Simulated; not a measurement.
## Screening in CaS (Oldhamite)

How strongly does CaS (Oldhamite) screen? Routes: perturbation theory, a sum over states and the RPA step of G0W0.

Program: an electronic-structure code. Level of theory: linear response on PBE, plane waves, PAW. Results are calculated unless marked as measured.

This is a report of a sequence of runs, with most program output left out.

The database entry behind the starting cell differs from later determinations by our own check (0.1 to 0.3 % short, probably kX units), so it need not match the best structure at ambient conditions.

### 1. Set-up

The structure is cubic, space group Fm-3m (No. 225). Conventional cell: a = 5.686 Å, b = 5.686 Å, c = 5.686 Å, α = 90.00°, β = 90.00°, γ = 90.00°. Nearest to Ca lie 6 S at 2.84 Å. S has 6 Ca at 2.84 Å nearest. Farther neighbours and most contacts between anions are not listed.

The cell and positions come from the Crystallography Open Database and are kept as given unless a step says otherwise.

### 2. Response to a homogeneous field

The response to a uniform field gives ε∞, a yardstick for the screening that GW builds on its mesh.

This step: dielectric response by perturbation theory, PBE, plane waves, PAW; PAW set soft_1.

input.yaml

```yaml
crystal:
  lattice:
    - [0.0, 2.843, 2.843]
    - [2.843, 0.0, 2.843]
    - [2.843, 2.843, 0.0]
  atoms:
    - { symbol: Ca, position: [0.0, 0.0, 0.0] }
    - { symbol: S, position: [0.5, 0.5, 0.5] }
kpoints:
  mp_grid: { grid: [6, 6, 6] }
hamiltonian:
  xc: pbe
  pseudopotentials: { kind: paw, paw: { folder: soft_1 } }
scf:
  occupations: { method: fixed }
dielectric: {}
```

Run with:

```bash
$ dft run input.yaml --threads 24 --pin off --max-ram 82944MiB --backend cuda --events-out ev --progress --plain --runs-dir out --devices 1 --max-vram 78GiB
```

Wall time 3.6 s (1 × NVIDIA GB200 (shared by 2 runs) with 24 threads of Arm Neoverse V2, shared host); peak memory 1.1 GiB.

This step gave:

| Property | Result |
| --- | --- |
| stated error of ε∞ | 0.012 |

One over ε∞ averages 0.20, somewhat under the quarter of exact exchange in PBE0.

High-frequency dielectric tensor:

```
5.02 0.00 0.00
0.00 5.02 0.00
0.00 0.00 5.02
```

Born effective charge (e), principal values of the symmetric part by kind of site:

```tsv
atom	atoms with these values	low	middle	high	mean
Ca1	1	2.36	2.36	2.36	2.36
S2	1	-2.36	-2.36	-2.36	-2.36
```

In full for Ca1:

```
2.36 0.00 0.00
0.00 2.36 0.00
0.00 0.00 2.36
```

### 3. Independent-particle spectrum

The independent-particle spectrum shows where the oscillator strength lies, before excitons and local fields.

This step: independent-particle optics on PBE, plane waves, PAW; PAW set soft_1.

input.yaml, the sections that differ from step 2:

```yaml
kpoints:
  mp_grid: { grid: [8, 8, 8] }
scf:
  occupations: { method: fixed }
  n_extra_bands: 31
output:
  optics: { e_range: [0, 25], de: 0.1, sigma: 0.2 }
# crystal, hamiltonian: as in step 2
# dielectric: removed
```

Elapsed: 2.3 s, on 1 × NVIDIA GB200 (shared by 2 runs) with 24 threads; peak memory 1.3 GiB.

This step gave:

| Property | Result |
| --- | --- |
| ε∞ without local fields (xx, yy, zz) | 5.462, 5.462, 5.462 |
| electrons in the f-sum (xx, yy, zz) | 12.27, 12.27, 12.27 |
| bands in the explicit sum (the static value is completed to all bands) | 39 |

The sum gives ε∞ = 5.46 without local fields.

Independent particles, no local fields, Gaussian width 0.2 eV. ε₂, xx=yy=zz against photon energy; read off at these points:

```tsv
photon energy (eV)	ε₂, xx=yy=zz
2.0	0
3.0	0.167
4.0	4.42
5.0	6.52
6.0	7.60
6.2	8.01
7.0	7.20
8.0	5.82
9.0	3.25
10.0	1.35
11.0	1.67
12.0	2.35
13.0	0.953
14.0	0.872
15.0	0.475
16.0	0.460
17.0	0.552
18.0	0.157
19.0	0.144
20.0	0.107
21.0	0.0776
22.0	0.0326
23.0	0.203
24.0	0.528
25.0	1.02
```

The loss function, xx=yy=zz has structure finer than the step of the table below, so its rows give means over 0.5 eV, whole bins alone (the curve runs from 0 to 25 eV). Peaks (eV: height): 16.20: 2.28, 17.30: 3.87.

Independent particles, no local fields, Gaussian width 0.2 eV. The loss function, xx=yy=zz by photon energy; means over each step:

photon energy (eV), loss function, xx=yy=zz and a bar:
```
      2.5       0.00 
      3.0       0.00 
      3.5       0.03 
      4.0       0.05 #
      4.5       0.07 #
      5.0       0.08 #
      5.5       0.10 #
      6.0       0.10 #
      6.5       0.13 #
      7.0       0.14 ##
      7.5       0.14 ##
      8.0       0.15 ##
      8.5       0.21 ##
      9.0       0.23 ###
      9.5       0.31 ####
     10.0       0.62 #######
     10.5       0.60 #######
     11.0       0.56 #######
     11.5       0.43 #####
     12.0       0.41 #####
     12.5       0.45 #####
     13.0       0.76 #########
     13.5       0.95 ###########
     14.0       1.06 ############
     14.5       1.11 #############
     15.0       1.85 ######################
     15.5       1.73 ####################
     16.0       2.10 #########################
     16.5       1.72 ####################
     17.0       2.09 #########################
     17.5       2.55 ##############################
     18.0       0.90 ###########
     18.5       0.71 ########
     19.0       0.52 ######
     19.5       0.29 ###
     20.0       0.21 ##
     20.5       0.13 ##
     21.0       0.10 #
     21.5       0.09 #
     22.0       0.03 
     22.5       0.03 
     23.0       0.09 #
     23.5       0.13 ##
     24.0       0.17 ##
     24.5       0.21 ##
```

### 4. RPA screening from the G0W0 run

Now the one-shot GW correction: screening in the RPA, then the self-energy of the levels asked for. This step takes PAW set soft_1 files.

This step: G0W0 on PBE, plane waves, PAW; PAW set soft_1.

input.yaml, the sections that differ from step 3:

```yaml
kpoints:
  mp_grid: { grid: [6, 6, 6] }
scf:
  occupations: { method: fixed }
gw:
  n_empty_bands: 295
  ecut_chi: 200.0
  qp_bands: [v2, c2]
  qp_kpoints: band_edges
  screening: { model: contour_deformation }
# crystal, hamiltonian: as in step 3
# output: removed
```

Run time: 5.8 s. Hardware: 1 × NVIDIA GB200 (shared by 2 runs) with 24 threads; peak memory 1.3 GiB.

This step gave:

```yaml
bands_summed: 303
rpa_eps_infinity_on_this_mesh_eigenvalues: 4.703, 4.703, 4.703
plane_waves_in_the_screening_matrix: 283
g0w0_gap_on_the_mesh: 4.186 eV
k_of_the_valence_top: 0, 0, 0
k_of_the_conduction_bottom: 0, -0.5, -0.5
starting_gap_on_the_mesh: 2.350 eV
least_direct_g0w0_gap_on_the_computed_points: 5.068 eV
```

The gap on the mesh goes from 2.35 eV to 4.19 eV, a correction of +1.84 eV. Between the two edge states, bare exchange in place of the xc potential would open the gap by 7.67 eV, and correlation takes back 5.83 eV.

Mean over the mesh in bins of 0.25 1/Å. Table of static inverse dielectric function, diagonal by length of q+G:

```tsv
length of q+G (Å⁻¹)	static inverse dielectric function, diagonal
0.34	0.243
0.58	0.284
0.78	0.328
1.03	0.388
1.26	0.449
1.50	0.508
1.75	0.574
2.00	0.637
2.26	0.693
2.51	0.738
2.75	0.776
2.99	0.806
3.24	0.835
3.49	0.860
3.75	0.882
4.00	0.902
4.26	0.918
4.51	0.931
4.76	0.941
5.00	0.950
5.25	0.958
5.51	0.964
5.76	0.970
6.00	0.974
6.26	0.978
6.51	0.982
6.75	0.985
7.00	0.988
7.19	0.990
```

### 5. The values together

Times are wall times on 1 × NVIDIA GB200 (shared by 2 runs) with 24 threads of Arm Neoverse V2, shared host, good to a factor of about two.

```tsv
method	mesh	ε∞, low	middle	high	mean	time
perturbation theory (local fields and xc kernel)	6×6×6 (response on 216 points)	5.02	5.02	5.02	5.02	3.6 s
sum over states (no local fields)	8×8×8	5.46	5.46	5.46	5.46	2.3 s
RPA with local fields, on the GW mesh	6×6×6	4.70	4.70	4.70	4.70	5.8 s
```

### 6. Results

- perturbation theory (local fields and xc kernel): 5.02, 5.02, 5.02
- sum over states (no local fields): 5.46, 5.46, 5.46
- RPA with local fields, on the GW mesh: 4.70, 4.70, 4.70

**Reading.** Mean Born effective charge: Ca1 2.36, S2 -2.36 e. The most distinct maxima of the ε₂, xx=yy=zz lie at 6.2 and 11.9 eV, the highest at 6.2 eV. The most distinct maxima of the loss function, xx=yy=zz lie at 16.2 and 17.3 eV, the highest at 17.3 eV. The sum without local fields gives 5.46 in the mean against 5.02 by perturbation theory; local fields lower ε∞ and the xc kernel gives part of it back, though the sum also carries the error of its own mesh. The RPA values on the 6×6×6 mesh average 0.94 times those of perturbation theory (means 4.70 and 5.02). Without the xc kernel RPA should lie a little lower, as the mean does. PBE usually puts the gap too low, which tends to raise ε∞. Ions are clamped, so the lattice part of the static constant is not in these numbers.

[Paths, hosts, dates, memory and timing lines, banners, echoed tables and standing remarks are left out of the program output.]

[Logs are printed without paths, hosts, clocks, repeated set-up lines and the standing remarks that a program may print on its own settings, such as how far it seeks lower states.]

[Runs of the session that timed out or met a known fault of the program may be left out.]

[Cells called generated may have been cut or substituted from an entry of the Crystallography Open Database or the Materials Project.]

[Hosts, paths, dates, database ids (printed as entryN), source tags and the programs' standing remarks are cut or masked in the printed files.]
